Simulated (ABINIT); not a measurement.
K2LiAlH6 (Fm-3m), treated twice.

```
K Li Al H
1.0
     0.00000    3.88035    3.88035
     3.88035    0.00000    3.88035
     3.88035    3.88035    0.00000
K Li Al H
2 1 1 6
Direct
  0.75000 0.75000 0.75000
  0.25000 0.25000 0.25000
  0.50000 0.50000 0.50000
  0.00000 0.00000 0.00000
  0.77211 0.22789 0.22789
  0.77211 0.22789 0.77211
  0.22789 0.77211 0.77211
  0.22789 0.77211 0.22789
  0.22789 0.22789 0.77211
  0.77211 0.77211 0.22789
```

The cell and positions are those that the Materials Project relaxed with its own functionals (PBE, PBE+U or r2SCAN), kept fixed.

The first (ABINIT, G0W0 on LDA, norm-conserving files, 2×2×2 mesh, 92 bands, screening to 106.1 eV, Godby-Needs plasmon pole) moved the gap on the mesh from 2.15 eV to 4.10 eV.

**Question.** What gap does the second give (ABINIT, evGW0 on LDA, norm-conserving files, 2×2×2 mesh, 92 bands, screening to 106.1 eV, Godby-Needs plasmon pole, carried to self-consistency)?

4.35 eV, that is +0.26 eV from the first. Updating the levels in G widens the gap a little.

The 2×2×2 mesh is coarse for this cell, which bears on the long-range parts of exchange and screening.

Measured cost of this study's runs, whether or not they are used above (ABINIT, LDA, K2LiAlH6, 10 atoms, cutoff 33 Ha), all on 4 MPI ranks of Arm Neoverse N1, shared host:

| run | k-mesh | bands | screening cutoff | frequencies | runs | wall time |
| --- | --- | --- | --- | --- | --- | --- |
| SCF | 6×6×6 | – | – | – | 1 | 54 s |
| states at fixed density | 2×2×2 | 100 | – | – | 1 | 45 s |
| screening | 2×2×2 | 92 | 3.9 Ha | plasmon pole | 1 | 18 s |
| G0W0 self-energy | 2×2×2 | 92 | 3.9 Ha | plasmon pole | 1 | 12 s |
| evGW0 self-energy, one cycle | 2×2×2 | 92 | 3.9 Ha | plasmon pole | 4 | 27 s each |

Each time is that of one step. Some steps read the files of earlier runs, which need not all be listed here.

[Paths, hosts, dates, memory and timing lines, banners, echoed tables and standing remarks are left out of the program output.]

[Logs are printed without paths, hosts, clocks, repeated set-up lines and the standing remarks that a program may print on its own settings, such as how far it seeks lower states.]

[Runs of the session that timed out or met a known fault of the program may be left out.]

[Hosts, paths, dates, database ids (printed as entryN), source tags and the programs' standing remarks are cut or masked in the printed files.]

[G0W0 gaps are taken among the corrected bands and points alone; a level outside them can change the order at an edge.]

[Where the unnamed code stands beside ABINIT at settings called matched, ABINIT's density can come from a denser mesh and the files from another edition; pairs whose starting gaps differed by over 0.03 eV were left out, so agreement reads better than it is.]
